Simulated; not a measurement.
# Preparing ZnO (P6_3mc) as a host crystal, part 2 of 3

Aim: the runs on the perfect crystal ZnO (P6_3mc) that a defect calculation needs first.

Plane-wave PAW DFT, r2SCAN; relaxation of the host's cell and atoms; PAW set soft_1 (the session's first sound run).

So far. Step 3 (Dielectric tensors of the host): The principal values of the electronic dielectric tensor are 5.30, 5.30 and 5.34. The principal values of the static dielectric tensor are 10.11, 10.11 and 10.97.

## Step 4: Defect free supercell relaxed in its symmetry

This cell, the one that will hold the defects, is built from the relaxed host. Its coarser k-points can move the atoms a little, so it is relaxed from the symmetric sites, as the reference for the test of stability.

This step: plane-wave PAW DFT, r2SCAN; relaxation of the defect-free supercell in its symmetry; PAW set soft_1.

System of this step: ZnO (P6_3mc). The cell holds 72 atoms: 36 Zn and 36 O. Cell: a = 9.705 Å, b = 9.705 Å, c = 10.424 Å, α = 90.0°, β = 90.0°, γ = 120.0°.

pristine.symmetric/input.yaml

```yaml
crystal:
  lattice:
    - [9.7046860791, 0.0, 0.0]
    - [-4.8523430396, 8.4045046803, 0.0]
    - [0.0, 0.0, 10.4244164997]
  atoms:
    - { symbol: Zn, position: [0.2222222222, 0.1111111111, 0.2502087556] }
    - { symbol: Zn, position: [0.1111111111, 0.2222222222, 0.0002087556] }
    - { symbol: O, position: [0.2222222222, 0.1111111111, 0.4399462444] }
    - { symbol: O, position: [0.1111111111, 0.2222222222, 0.1899462443] }
    - { symbol: Zn, position: [0.2222222222, 0.1111111111, 0.7502087556] }
    - { symbol: Zn, position: [0.1111111111, 0.2222222222, 0.5002087556] }
    - { symbol: O, position: [0.2222222222, 0.1111111111, 0.9399462444] }
    - { symbol: O, position: [0.1111111111, 0.2222222222, 0.6899462444] }
    - { symbol: Zn, position: [0.2222222222, 0.4444444444, 0.2502087556] }
    - { symbol: Zn, position: [0.1111111111, 0.5555555556, 0.0002087556] }
    - { symbol: O, position: [0.2222222222, 0.4444444444, 0.4399462444] }
    - { symbol: O, position: [0.1111111111, 0.5555555556, 0.1899462443] }
    - { symbol: Zn, position: [0.2222222222, 0.4444444444, 0.7502087556] }
    - { symbol: Zn, position: [0.1111111111, 0.5555555556, 0.5002087556] }
    - { symbol: O, position: [0.2222222222, 0.4444444444, 0.9399462444] }
    - { symbol: O, position: [0.1111111111, 0.5555555556, 0.6899462444] }
    - { symbol: Zn, position: [0.2222222222, 0.7777777778, 0.2502087556] }
    - { symbol: Zn, position: [0.1111111111, 0.8888888889, 0.0002087556] }
    - { symbol: O, position: [0.2222222222, 0.7777777778, 0.4399462444] }
    - { symbol: O, position: [0.1111111111, 0.8888888889, 0.1899462443] }
    - { symbol: Zn, position: [0.2222222222, 0.7777777778, 0.7502087556] }
    - { symbol: Zn, position: [0.1111111111, 0.8888888889, 0.5002087556] }
    - { symbol: O, position: [0.2222222222, 0.7777777778, 0.9399462444] }
    - { symbol: O, position: [0.1111111111, 0.8888888889, 0.6899462444] }
    - { symbol: Zn, position: [0.5555555556, 0.1111111111, 0.2502087556] }
    - { symbol: Zn, position: [0.4444444444, 0.2222222222, 0.0002087556] }
    - { symbol: O, position: [0.5555555556, 0.1111111111, 0.4399462444] }
    - { symbol: O, position: [0.4444444444, 0.2222222222, 0.1899462443] }
    - { symbol: Zn, position: [0.5555555556, 0.1111111111, 0.7502087556] }
    - { symbol: Zn, position: [0.4444444444, 0.2222222222, 0.5002087556] }
    - { symbol: O, position: [0.5555555556, 0.1111111111, 0.9399462444] }
    - { symbol: O, position: [0.4444444444, 0.2222222222, 0.6899462444] }
    - { symbol: Zn, position: [0.5555555556, 0.4444444444, 0.2502087556] }
    - { symbol: Zn, position: [0.4444444444, 0.5555555556, 0.0002087556] }
    - { symbol: O, position: [0.5555555556, 0.4444444444, 0.4399462444] }
    - { symbol: O, position: [0.4444444444, 0.5555555556, 0.1899462443] }
    - { symbol: Zn, position: [0.5555555556, 0.4444444444, 0.7502087556] }
    - { symbol: Zn, position: [0.4444444444, 0.5555555556, 0.5002087556] }
    - { symbol: O, position: [0.5555555556, 0.4444444444, 0.9399462444] }
    - { symbol: O, position: [0.4444444444, 0.5555555556, 0.6899462444] }
    - { symbol: Zn, position: [0.5555555556, 0.7777777778, 0.2502087556] }
    - { symbol: Zn, position: [0.4444444444, 0.8888888889, 0.0002087556] }
    - { symbol: O, position: [0.5555555556, 0.7777777778, 0.4399462444] }
    - { symbol: O, position: [0.4444444444, 0.8888888889, 0.1899462443] }
    - { symbol: Zn, position: [0.5555555556, 0.7777777778, 0.7502087556] }
    - { symbol: Zn, position: [0.4444444444, 0.8888888889, 0.5002087556] }
    - { symbol: O, position: [0.5555555556, 0.7777777778, 0.9399462444] }
    - { symbol: O, position: [0.4444444444, 0.8888888889, 0.6899462444] }
    - { symbol: Zn, position: [0.8888888889, 0.1111111111, 0.2502087556] }
    - { symbol: Zn, position: [0.7777777778, 0.2222222222, 0.0002087556] }
    - { symbol: O, position: [0.8888888889, 0.1111111111, 0.4399462444] }
    - { symbol: O, position: [0.7777777778, 0.2222222222, 0.1899462443] }
    - { symbol: Zn, position: [0.8888888889, 0.1111111111, 0.7502087556] }
    - { symbol: Zn, position: [0.7777777778, 0.2222222222, 0.5002087556] }
    - { symbol: O, position: [0.8888888889, 0.1111111111, 0.9399462444] }
    - { symbol: O, position: [0.7777777778, 0.2222222222, 0.6899462444] }
    - { symbol: Zn, position: [0.8888888889, 0.4444444444, 0.2502087556] }
    - { symbol: Zn, position: [0.7777777778, 0.5555555556, 0.0002087556] }
    - { symbol: O, position: [0.8888888889, 0.4444444444, 0.4399462444] }
    - { symbol: O, position: [0.7777777778, 0.5555555556, 0.1899462443] }
    - { symbol: Zn, position: [0.8888888889, 0.4444444444, 0.7502087556] }
    - { symbol: Zn, position: [0.7777777778, 0.5555555556, 0.5002087556] }
    - { symbol: O, position: [0.8888888889, 0.4444444444, 0.9399462444] }
    - { symbol: O, position: [0.7777777778, 0.5555555556, 0.6899462444] }
    - { symbol: Zn, position: [0.8888888889, 0.7777777778, 0.2502087556] }
    - { symbol: Zn, position: [0.7777777778, 0.8888888889, 0.0002087556] }
    - { symbol: O, position: [0.8888888889, 0.7777777778, 0.4399462444] }
    - { symbol: O, position: [0.7777777778, 0.8888888889, 0.1899462443] }
    - { symbol: Zn, position: [0.8888888889, 0.7777777778, 0.7502087556] }
    - { symbol: Zn, position: [0.7777777778, 0.8888888889, 0.5002087556] }
    - { symbol: O, position: [0.8888888889, 0.7777777778, 0.9399462444] }
    - { symbol: O, position: [0.7777777778, 0.8888888889, 0.6899462444] }
basis:
  ecutwfc: 500
  xc_grid: 2
hamiltonian:
  xc: r2scan
  pseudopotentials: { kind: paw, paw: { folder: soft_1 } }
kpoints:
  mp_grid: { grid: [1, 1, 1] }
scf:
  occupations: { method: fermi_dirac, width: 0.01 }
  max_iter: 100
  lower_state_search: "off"
output:
  forces: true
relax:
  f_tol: 0.015
  max_steps: 60
  escape_saddle: false
checkpoint:
  write: "../pristine.symmetric.run"
  compress: false
  write_wavefunctions: false
  write_every: 100000
```

On the command line:

```console
$ dft run input.yaml --threads 32 --pin off --max-ram 84787MiB --backend cuda --events-out ev --progress --plain --runs-dir out --max-vram 78GiB
```

Numbers of over 12 decimals in the logs are rounded to 6 here.

Log:

```text
[...]
device memory: the entry about to start is reckoned to put 3.9 GiB on a device that reports 172.3 GiB free (of which the cap on the GPU budget leaves the run 78.0 GiB)
GPU FFT provider: cuFFT
GPU libraries: cuBLAS 13.8.1, cuFFT 12.4.0, cuSOLVER 12.3.2
GPU matrix products: emulated (plane waves: as basis.precision tells), large ones in fixed point in workspaces of 1.00 GiB
Crystal: 72 atoms, lattice volume = 850.248 Å³
Basis set: ecut = 500 eV, 21561 PW (Γ), exchange–correlation on 144×144×160 points (8 copies of the dense FFT grid, shifted against one another)
Bands: 396, of which v1, the nominal top of the filled ones, is band 324 counted from 1 (323 counted from 0)
Symmetry: 216 space group operations
[...]
k-points: 1
[...]
GPU buffer pool allocated for 414720 grid points (all kernels)
GPU transforms: local potential and band sums: pruned to the plane-wave sphere, on 72×72×80
[...]
SCF iter   1: F=-140183.271781 eV  HF=-140233.383484 eV  |Δ(HF+E_count)|=         —  Δρ=1.25e-1  dr2=6.94e1  dr2_τ=1.73e0  Hψ=1573
[...]
SCF iter   3: F=-140214.532046 eV  HF=-140215.388683 eV  |Δ(HF+E_count)|=   7.22e-1  Δρ=2.17e-2  dr2=3.17e0  dr2_τ=7.28e-2  Hψ=733
automatic band count: iteration 3 solves 375 bands in place of 396: the levels show a gap, and the empty bands left out lie too high to hold charge; the band table lists the bands solved (type scf.n_extra_bands for more)
SCF iter   4: F=-140215.535291 eV  HF=-140215.387920 eV  |Δ(HF+E_count)|=   7.63e-4  Δρ=8.27e-3  dr2=2.79e-1  dr2_τ=1.07e-2  Hψ=634
[...]
SCF iter   9: F=-140215.578343 eV  HF=-140215.578343 eV  |Δ(HF+E_count)|=   4.20e-6  Δρ=8.33e-6  dr2=4.45e-7  dr2_τ=2.15e-8  Hψ=1293
SCF 1 converged in 9 iterations: F = -140215.578343 eV  dr2 = 4.45e-7
[...]
relax step   1: F+E_penalty+E_count = -140215.57834341 eV  Δ(F+E_penalty+E_count) = +0.000e0 eV  max|allowed force component| = 1.324e-2 eV/Å  Δτ_max = 0.0000 Å  (9 SCF iters, dr2 threshold 5.63e-6 eV, accepted)
[...]
SCF iter   3: F=-140215.578344 eV  HF=-140215.578344 eV  |Δ(HF+E_count)|=   5.35e-8  Δρ=2.59e-6  dr2=4.61e-8  dr2_τ=1.65e-9  Hψ=1006
SCF 2 converged in 3 iterations: F = -140215.578344 eV  dr2 = 4.61e-8
relax step   2: F+E_penalty+E_count = -140215.57834351 eV  Δ(F+E_penalty+E_count) = -9.767e-8 eV  max|allowed force component| = 1.325e-2 eV/Å  Δτ_max = 0.0000 Å  (3 SCF iters, accepted)
[...]
SCF iter   2: F=-140215.578344 eV  HF=-140215.578344 eV  |Δ(HF+E_count)|=   4.39e-9  Δρ=1.18e-6  dr2=1.52e-8  dr2_τ=4.22e-10  Hψ=1012
SCF 3 converged in 2 iterations: F = -140215.578344 eV  dr2 = 1.52e-8
SCF converged after 2 iterations
Free energy (F): -140215.578344 eV
[...]
Internal energy: -140215.578344 eV  (E = F + TS)
E sigma→0 (E₀):  -140215.578344 eV
Fermi energy:    7.568908 eV
[...]
--- Forces (eV/Å), atoms counted from 1 ---
  atom   1  Zn    -0.00000000     0.00000000     0.01351164
  atom   2  Zn     0.00000000    -0.00000000     0.01351164
  atom   3  O     -0.00000000     0.00000000    -0.01299388
  atom   4  O      0.00000000    -0.00000000    -0.01299388
  atom   5  Zn    -0.00000000     0.00000000     0.01351164
  atom   6  Zn     0.00000000    -0.00000000     0.01351164
  [... 66 more lines of this table ...]
  max |Σ_I F_I| component: 1.86e-2 eV/Å
--- Relaxed structure (2 steps of the walk, 2 accepted, 0 SCFs on fresh bases) ---
  F+E_penalty+E_count = -140215.57834351 eV   max|allowed force component| = 1.325e-2 eV/Å
  atoms:
    - { symbol: Zn, position: [0.222222, 0.111111, 0.2502087556] }
    - { symbol: Zn, position: [0.111111, 0.222222, 0.000209] }
    - { symbol: O, position: [0.222222, 0.111111, 0.439946] }
    - { symbol: O, position: [0.111111, 0.222222, 0.189946] }
    - { symbol: Zn, position: [0.222222, 0.111111, 0.7502087556] }
    - { symbol: Zn, position: [0.111111, 0.222222, 0.5002087556] }
  [... 66 more lines of this table ...]
```

Wall time 2 s (1 × NVIDIA GB200 with 32 threads of Arm Neoverse V2, shared host); peak memory 1.3 GiB.

No atom moved by 0.005 Å in the relaxation.

## Step 5: Defect free supercell relaxed from displaced atoms

This step: plane-wave PAW DFT, r2SCAN; relaxation of the defect-free supercell from random displacements, a test of the host's stability; PAW set soft_1.

pristine.rattled/input.yaml, as its differences from pristine.symmetric/input.yaml of step 4:

```diff
@@ -94,6 +94,6 @@
   f_tol: 0.015
-  max_steps: 60
-  escape_saddle: false
+  max_steps: 120
+  random_displacement: { amplitude: 0.06, seed: 7558 }
 checkpoint:
-  write: "../pristine.symmetric.run"
+  write: "../pristine.rattled.run"
   compress: false
```

Log:

```text
[...]
Crystal: 72 atoms, lattice volume = 850.248 Å³
Basis set: ecut = 500 eV, 21561 PW (Γ), exchange–correlation on 144×144×160 points (8 copies of the dense FFT grid, shifted against one another)
Bands: 396, of which v1, the nominal top of the filled ones, is band 324 counted from 1 (323 counted from 0)
Symmetry: 1 space group operations
k-points: 1
[...]
SCF iter   1: F=-140181.803019 eV  HF=-140231.696879 eV  |Δ(HF+E_count)|=         —  Δρ=1.24e-1  dr2=6.92e1  dr2_τ=1.77e0  Hψ=1577
[...]
SCF iter   4: F=-140213.982842 eV  HF=-140213.837943 eV  |Δ(HF+E_count)|=   5.24e-3  Δρ=8.26e-3  dr2=2.80e-1  dr2_τ=1.06e-2  Hψ=634
[...]
SCF iter  10: F=-140214.026227 eV  HF=-140214.026228 eV  |Δ(HF+E_count)|=   2.86e-6  Δρ=1.59e-5  dr2=1.63e-6  dr2_τ=1.83e-7  Hψ=1314
SCF 1 converged in 10 iterations: F = -140214.026227 eV  dr2 = 1.63e-6
[...]
relax step   1: F+E_penalty+E_count = -140214.02622719 eV  Δ(F+E_penalty+E_count) = +0.000e0 eV  max|allowed force component| = 1.239e0 eV/Å  Δτ_max = 0.0000 Å  (10 SCF iters, dr2 threshold 5.63e-6 eV, accepted)
[...]
relax step   2: F+E_penalty+E_count = -140214.93261773 eV  Δ(F+E_penalty+E_count) = -9.064e-1 eV  max|allowed force component| = 7.676e-1 eV/Å  Δτ_max = 0.0376 Å  (6 SCF iters, dr2 threshold 9.59e-5 eV, accepted)
relax step   3: F+E_penalty+E_count = -140215.57833562 eV  Δ(F+E_penalty+E_count) = -6.457e-1 eV  max|allowed force component| = 1.370e-2 eV/Å  Δτ_max = 0.0507 Å  (7 SCF iters, dr2 threshold 3.68e-5 eV, accepted)
[...]
SCF iter   1: F=-140215.578336 eV  HF=-140215.578338 eV  |Δ(HF+E_count)|=         —  Δρ=3.71e-5  dr2=1.07e-5  dr2_τ=3.06e-7  Hψ=876
[...]
SCF iter   2: F=-140215.578338 eV  HF=-140215.578339 eV  |Δ(HF+E_count)|=   8.65e-7  Δρ=2.03e-5  dr2=4.81e-6  dr2_τ=8.96e-8  Hψ=621
[...]
SCF iter   5: F=-140215.578339 eV  HF=-140215.578339 eV  |Δ(HF+E_count)|=   2.12e-9  Δρ=3.19e-6  dr2=7.68e-8  dr2_τ=7.10e-9  Hψ=1315
SCF 4 converged in 5 iterations: F = -140215.578339 eV  dr2 = 7.68e-8
relax step   4: F+E_penalty+E_count = -140215.57833911 eV  Δ(F+E_penalty+E_count) = -3.492e-6 eV  max|allowed force component| = 1.366e-2 eV/Å  Δτ_max = 0.0000 Å  (5 SCF iters, accepted)
[...]
SCF iter   1: F=-140215.578339 eV  HF=-140215.578339 eV  |Δ(HF+E_count)|=         —  Δρ=3.18e-6  dr2=7.67e-8  dr2_τ=7.09e-9  Hψ=1449
[...]
SCF iter   2: F=-140215.578339 eV  HF=-140215.578339 eV  |Δ(HF+E_count)|=   2.10e-8  Δρ=9.75e-7  dr2=1.46e-8  dr2_τ=1.27e-9  Hψ=1048
SCF 5 converged in 2 iterations: F = -140215.578339 eV  dr2 = 1.46e-8
[...]
SCF converged after 2 iterations
Free energy (F): -140215.578339 eV
[...]
Internal energy: -140215.578339 eV  (E = F + TS)
E sigma→0 (E₀):  -140215.578339 eV
Fermi energy:    7.568320 eV
[...]
--- Forces (eV/Å), atoms counted from 1 ---
  atom   1  Zn    -0.00939713    -0.00692216     0.00783089
  atom   2  Zn    -0.00215675    -0.00240681    -0.00553693
  atom   3  O      0.00040077     0.01369895     0.00183005
  atom   4  O      0.00702497    -0.00051992    -0.00312881
  atom   5  Zn    -0.00147291     0.00625255    -0.00622644
  atom   6  Zn     0.00753493    -0.00119816     0.01083180
  [... 66 more lines of this table ...]
  max |Σ_I F_I| component: 2.39e-2 eV/Å
--- Relaxed structure (4 steps of the walk, 4 accepted, 0 SCFs on fresh bases) ---
  F+E_penalty+E_count = -140215.57833911 eV   max|allowed force component| = 1.366e-2 eV/Å
  atoms:
    - { symbol: Zn, position: [0.222304, 0.111204, 0.250035] }
    - { symbol: Zn, position: [0.110907, 0.221910, 0.000473] }
    - { symbol: O, position: [0.221896, 0.110550, 0.439624] }
    - { symbol: O, position: [0.110656, 0.221985, 0.189961] }
    - { symbol: Zn, position: [0.222031, 0.110525, 0.750388] }
    - { symbol: Zn, position: [0.110773, 0.221790, 0.499927] }
  [... 66 more lines of this table ...]
```

Run time: 3.3 s. Hardware: 1 × NVIDIA GB200 with 32 threads; peak memory 1.3 GiB.

Relaxation path:

```tsv
step	energy less that of the first step (eV)	largest force component (eV/Å)
1	0.0000	1.2388
2	-0.9064	0.7676
3	-1.5521	0.0137
4	-1.5521	0.0137
```

The relaxation ends 22 meV an atom lower than the displaced start, with a largest force component of 0.014 eV/Å.

## Step 6: Host on a dense mesh

This step: plane-wave PAW DFT, r2SCAN; single point of the defect-free host, a test of the k-point sampling; PAW set soft_1.

System of this step: ZnO (P6_3mc). It takes space group P6_3mc (No. 186, hexagonal). Conventional cell: a = 3.235 Å, b = 3.235 Å, c = 5.212 Å, α = 90.00°, β = 90.00°, γ = 120.00°. Zn has 4 O at 1.97 to 1.98 Å nearest. Nearest to O lie 4 Zn at 1.97 to 1.98 Å. Farther neighbours and most contacts between anions are not listed.

dense/input.yaml

```yaml
crystal:
  lattice:
    - [3.2348953597, 0.0, 0.0]
    - [-1.6174476799, 2.8015015601, 0.0]
    - [0.0, 0.0, 5.2122082498]
  atoms:
    - { symbol: Zn, position: [0.6666666667, 0.3333333333, 0.5004175113] }
    - { symbol: Zn, position: [0.3333333333, 0.6666666667, 0.0004175113] }
    - { symbol: O, position: [0.6666666667, 0.3333333333, 0.8798924887] }
    - { symbol: O, position: [0.3333333333, 0.6666666667, 0.3798924887] }
basis:
  ecutwfc: 500
  xc_grid: 2
hamiltonian:
  xc: r2scan
  pseudopotentials: { kind: paw, paw: { folder: soft_1 } }
kpoints:
  mp_grid: { grid: [10, 10, 6] }
scf:
  occupations: { method: fermi_dirac, width: 0.01 }
  max_iter: 100
  lower_state_search: "off"
checkpoint:
  write: "../dense.run"
  compress: false
  write_wavefunctions: false
  write_every: 100000
```

Log:

```text
[...]
GPU FFT provider: cuFFT
GPU libraries: cuBLAS 13.8.1, cuFFT 12.4.0, cuSOLVER 12.3.2
[...]
Crystal: 4 atoms, lattice volume = 47.236 Å³
Basis set: ecut = 500 eV, 1165 PW (Γ), exchange–correlation on 48×48×80 points (8 copies of the dense FFT grid, shifted against one another)
Bands: 22, of which v1, the nominal top of the filled ones, is band 18 counted from 1 (17 counted from 0)
Symmetry: 12 space group operations
[...]
k-points: 56 of 600 (time reversal used)
[...]
GPU buffer pool allocated for 23040 grid points (all kernels)
[...]
SCF iter   1: F=-7788.065179 eV  HF=-7790.851699 eV  |Δ(HF+E_count)|=         —  Δρ=1.24e-1  dr2=3.82e0  dr2_τ=8.82e-2  Hψ=6256
[...]
SCF iter   9: F=-7789.864841 eV  HF=-7789.864841 eV  |Δ(HF+E_count)|=   2.05e-7  Δρ=6.57e-6  dr2=1.73e-8  dr2_τ=8.48e-10  Hψ=3317
SCF 1 converged in 9 iterations: F = -7789.864841 eV  dr2 = 1.73e-8
[...]
SCF converged after 9 iterations
Free energy (F): -7789.864841 eV
[...]
Internal energy: -7789.864841 eV  (E = F + TS)
E sigma→0 (E₀):  -7789.864841 eV
Fermi energy:    7.539017 eV
[...]
```

Run time: 1 s. Hardware: 1 × NVIDIA GB200 with 32 threads; peak memory 1.1 GiB; 2.4 s of CPU time.

## Step 7: Defect free supercell at the zone centre

The supercell is run at the zone centre, to see how far that sampling misses the dense mesh.

System of this step: ZnO (P6_3mc). The cell holds 72 atoms: 36 Zn and 36 O. Cell: a = 9.705 Å, b = 9.705 Å, c = 10.424 Å, α = 90.0°, β = 90.0°, γ = 120.0°.

pristine.sampling_gamma/input.yaml, as its differences from pristine.rattled/input.yaml of step 5:

```diff
@@ -90,10 +90,4 @@
   lower_state_search: "off"
-output:
-  forces: true
-relax:
-  f_tol: 0.015
-  max_steps: 120
-  random_displacement: { amplitude: 0.06, seed: 7558 }
 checkpoint:
-  write: "../pristine.rattled.run"
+  write: "../pristine.sampling_gamma.run"
   compress: false
```

Log:

```text
[...]
GPU FFT provider: cuFFT
GPU libraries: cuBLAS 13.8.1, cuFFT 12.4.0, cuSOLVER 12.3.2
[...]
Crystal: 72 atoms, lattice volume = 850.248 Å³
Basis set: ecut = 500 eV, 21561 PW (Γ), exchange–correlation on 144×144×160 points (8 copies of the dense FFT grid, shifted against one another)
Bands: 396, of which v1, the nominal top of the filled ones, is band 324 counted from 1 (323 counted from 0)
Symmetry: 216 space group operations
[...]
k-points: 1
[...]
GPU buffer pool allocated for 414720 grid points (all kernels)
[...]
SCF iter   1: F=-140183.271652 eV  HF=-140233.383517 eV  |Δ(HF+E_count)|=         —  Δρ=1.25e-1  dr2=6.94e1  dr2_τ=1.73e0  Hψ=1573
[...]
SCF iter  10: F=-140215.578344 eV  HF=-140215.578344 eV  |Δ(HF+E_count)|=   9.29e-8  Δρ=1.12e-6  dr2=1.24e-8  dr2_τ=5.76e-10  Hψ=991
SCF 1 converged in 10 iterations: F = -140215.578344 eV  dr2 = 1.24e-8
[...]
SCF converged after 10 iterations
Free energy (F): -140215.578344 eV
[...]
Internal energy: -140215.578344 eV  (E = F + TS)
E sigma→0 (E₀):  -140215.578344 eV
Fermi energy:    7.568913 eV
[...]
```

It took 1.4 s on 1 × NVIDIA GB200 with 32 threads; peak memory 1.2 GiB.

(Continued in part 3 of 3.)

[Logs are printed without paths, hosts, clocks, repeated set-up lines and the standing remarks that a program may print on its own settings, such as how far it seeks lower states.]

[Hosts, paths, dates, database ids (printed as entryN), source tags and the programs' standing remarks are cut or masked in the printed files.]

[Runs of the host that timed out are not shown.]

[For some hosts the program warned that the k-mesh of the response run may be too coarse for force constants and the static dielectric constant; such warnings are not always shown.]

[The program warned that the k-mesh of a response run behind this text may be too coarse: force constants, and the static dielectric constant and all else formed from them, are not shown converged.]
